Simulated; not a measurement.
**Quasiparticle gap of MgSiP2 (I-42d)**

Aim: the quasiparticle gap of MgSiP2 (I-42d), starting from HSE06.

Program: an electronic-structure code. Level of theory: HSE06, then G0W0 on it, plane waves, PAW. Results are calculated unless marked as measured.

**Experimental background.**

- Gap 2.34 eV: optical gap from short-wave transmission cut-off at 0.53 um; UV-vis-NIR transmittance; bulk crystal (BaCl2 flux-grown crystal, polished wafer 0.5 mm thick) (“Uncovering a Vital Band Gap Mechanism of Pnictides”, 2022, pmc:9109059).

Report form: the programs' logs are mostly left out.

In doubt: masses and optical values from hybrid runs of this build are listed as unsure (step 3), which bears on the screening that GW takes from such a start.

**1. The starting structure**

The structure is tetragonal, space group I-42d (No. 122). The conventional cell has a = 5.721 Å, b = 5.721 Å, c = 10.095 Å, α = 90.00°, β = 90.00°, γ = 90.00°. Nearest to Mg lie 4 P at 2.54 Å. Si has 4 P at 2.25 Å nearest. Nearest to P lie 2 Si at 2.25 Å and 2 Mg at 2.54 Å. Farther neighbours are not listed.

Geometry: measured cell, ions relaxed with LDA. The runs that relaxed it are not among those shown.

**2. HSE06 levels on the mesh and at the corners of the zone**

The screened hybrid is the usual rung above semilocal functionals: a quarter of exact exchange, cut off beyond a few ångström.

This step: DFT, HSE06, plane waves, PAW; PAW set soft_1.

File input.yaml:

```yaml
crystal:
  lattice:
    - [-2.8605, 2.8605, 5.0475]
    - [2.8605, -2.8605, 5.0475]
    - [2.8605, 2.8605, -5.0475]
  atoms:
    - { symbol: Mg, position: [0.5, 0.5, 0.0] }
    - { symbol: Mg, position: [0.25, 0.75, 0.5] }
    - { symbol: Si, position: [0.0, 0.0, 0.0] }
    - { symbol: Si, position: [0.75, 0.25, 0.5] }
    - { symbol: P, position: [0.375, 0.3328759086, 0.4578759086] }
    - { symbol: P, position: [0.6671240914, 0.125, 1.0421240914] }
    - { symbol: P, position: [0.875, 0.9171240914, 0.5421240914] }
    - { symbol: P, position: [0.0828759086, 0.625, -0.0421240914] }
kpoints:
  mp_grid: { grid: [4, 4, 4] }
  band_path:
    path:
      - [0.0, 0.0, 0.0]
      - [0.0, 0.0, 0.5]
      - [0.25, 0.25, 0.25]
      - [0.0, 0.5, 0.0]
      - [0.5, 0.5, -0.5]
      - [0.33029181, 0.66970819, -0.33029181]
      - [-0.33029181, 0.33029181, 0.33029181]
      - [-0.16058362, 0.16058362, 0.5]
    npoints: 1
hamiltonian:
  xc: hse06
  pseudopotentials: { kind: paw, paw: { folder: soft_1 } }
scf:
  occupations: { method: fixed }
  n_extra_bands: 6
output:
  eigenvalues: true
```

Started as:

```bash
dft run input.yaml --threads 24 --pin off --max-ram 110592MiB --backend cuda --events-out ev --progress --plain --runs-dir out --devices 1 --max-vram 157GiB
```

It took 5.1 s on 1 × NVIDIA GB200 with 24 threads of Arm Neoverse V2, shared host; peak memory 1.3 GiB; 35 s of CPU time.

This step gave:

| Property | Result |
| --- | --- |
| gap | 1.933 eV |
| valence top at | Γ |
| conduction bottom at | Γ |
| least direct gap | 1.933 eV |
| exact-exchange fraction | 0.25 |

The gap is direct, at Γ.

**3. The quasiparticle correction**

G0W0 replaces the xc potential by the self-energy, built once from these orbitals. Only a window of levels is corrected, while the sums run over the empty bands that the input names. This step takes PAW set soft_1 files.

This step: G0W0 on HSE06, plane waves, PAW; PAW set soft_1.

input.yaml, the sections that differ from step 2:

```yaml
kpoints:
  mp_grid: { grid: [4, 4, 4] }
scf:
  occupations: { method: fixed }
gw:
  n_empty_bands: 456
  ecut_chi: 114
  qp_bands: [v2, c2]
  qp_kpoints: band_edges
  screening: { model: contour_deformation }
# crystal, hamiltonian: as in step 2
# output: removed
```

Elapsed: 25 s, on 1 × NVIDIA GB200 with 24 threads; peak memory 2.1 GiB.

Numbers from this step:

| Quantity | Value |
| --- | --- |
| bands summed | 480 |
| RPA ε∞ on this mesh (eigenvalues) | 6.292, 6.292, 6.416 |
| plane waves in the screening matrix | 437 |
| q-points in the mesh | 64 |
| G0W0 gap on the mesh | 2.220 eV |
| k of the valence top | 0, 0, 0 |
| k of the conduction bottom | 0, 0, 0 |
| starting gap on the mesh | 1.933 eV |
| Z at the valence top | 0.7808 |
| Z at the conduction bottom | 0.8088 |
| least direct G0W0 gap on the computed points | 2.220 eV |

The gap on the mesh goes from 1.93 eV to 2.22 eV, a correction of +0.29 eV. Between the two edge states, bare exchange in place of the xc potential would open the gap by 4.97 eV, and correlation takes back 4.68 eV.

Limits: finite bands, cutoff and mesh. v1 is the top filled band, c1 the lowest empty one. The levels before and after the correction (eV, zero at the valence-band top of each column):

|  | conduction bottom | valence top |
| --- | --- | --- |
| HSE06 | 1.93 | 0.00 |
| G0W0 | 2.22 | 0.00 |

|  | level | occupation | energy (eV) |
| --- | --- | --- | --- |
| HSE06 | Γ v2 | 2 | -0.345 |
| HSE06 | Γ v1 | 2 | 0.000 |
| HSE06 | Γ c1 | 0 | 1.933 |
| HSE06 | Γ c2 | 0 | 3.133 |
| G0W0 | Γ v2 | 2 | -0.349 |
| G0W0 | Γ v1 | 2 | 0.000 |
| G0W0 | Γ c1 | 0 | 2.220 |
| G0W0 | Γ c2 | 0 | 3.470 |

Mean over the mesh in bins of 0.25 1/Å. Table of static inverse dielectric function, diagonal by length of q+G:

| length of q+G (Å⁻¹) | static inverse dielectric function, diagonal |
| --- | --- |
| 0.31 | 0.187 |
| 0.51 | 0.229 |
| 0.76 | 0.295 |
| 1.02 | 0.372 |
| 1.25 | 0.438 |
| 1.50 | 0.510 |
| 1.76 | 0.580 |
| 2.01 | 0.643 |
| 2.25 | 0.700 |
| 2.51 | 0.748 |
| 2.75 | 0.787 |
| 3.00 | 0.821 |
| 3.25 | 0.851 |
| 3.50 | 0.876 |
| 3.75 | 0.899 |
| 4.00 | 0.920 |
| 4.25 | 0.936 |
| 4.50 | 0.950 |
| 4.75 | 0.962 |
| 5.00 | 0.971 |
| 5.25 | 0.978 |
| 5.42 | 0.982 |

How the two edges are built up, in eV (the quasiparticle level is the starting level plus Σx plus Σc less Vxc):

| run | edge | start | Σx | Σc | Vxc | Z | QP |
| --- | --- | --- | --- | --- | --- | --- | --- |
| G0W0 | valence top | 4.96 | -15.55 | 1.24 | -14.02 | 0.78 | 4.67 |
| G0W0 | conduction bottom | 6.89 | -5.29 | -3.44 | -8.73 | 0.81 | 6.89 |

For a hybrid start, Vxc holds its share of exact exchange.

**4. Outcome**

| Property | Result |
| --- | --- |
| HSE06 gap | 1.93 eV, direct |
| G0W0 gap on the mesh | 2.22 eV, from k = Γ to k = Γ |
| GW settings | 4×4×4 mesh, 456 empty bands, screening to 114 eV, PAW set soft_1 files |
| known limits | not at the basis limit |

In words: G0W0 changes the gap by +0.29 eV, from 1.93 eV to 2.22 eV on the mesh: the valence edge shifts by −0.28 eV and the conduction edge by +0.01 eV on the run's own scale. Z is 0.78 and 0.81 at the edges, as usual for well-defined quasiparticles. The GW step took 25 s, about 5.0 times the 5.1 s of the HSE06 step. Bands and cutoff are finite, so the gap is not at the basis limit. The miss can reach some tenths of an eV and take either sign; the mesh is an error of its own. Against experiment, by G0W0@HSE06: the gap of 2.22 eV lies −0.12 eV from the measured 2.34 eV (optical, 2022). An exciton line or allowed optical edge lies below the quasiparticle gap by the binding energy; a forbidden edge can push the onset above it. The calculation has static nuclei and no excitons; a measured gap holds zero-point and thermal motion, which mostly lowers it.

[Paths, hosts, dates, memory and timing lines, banners, echoed tables and standing remarks are left out of the program output.]

[Logs are printed without paths, hosts, clocks, repeated set-up lines and the standing remarks that a program may print on its own settings, such as how far it seeks lower states.]

[Runs of the session that timed out or met a known fault of the program may be left out.]

[Cells called generated may have been cut or substituted from an entry of the Crystallography Open Database or the Materials Project.]

[Hosts, paths, dates, database ids (printed as entryN), source tags and the programs' standing remarks are cut or masked in the printed files.]
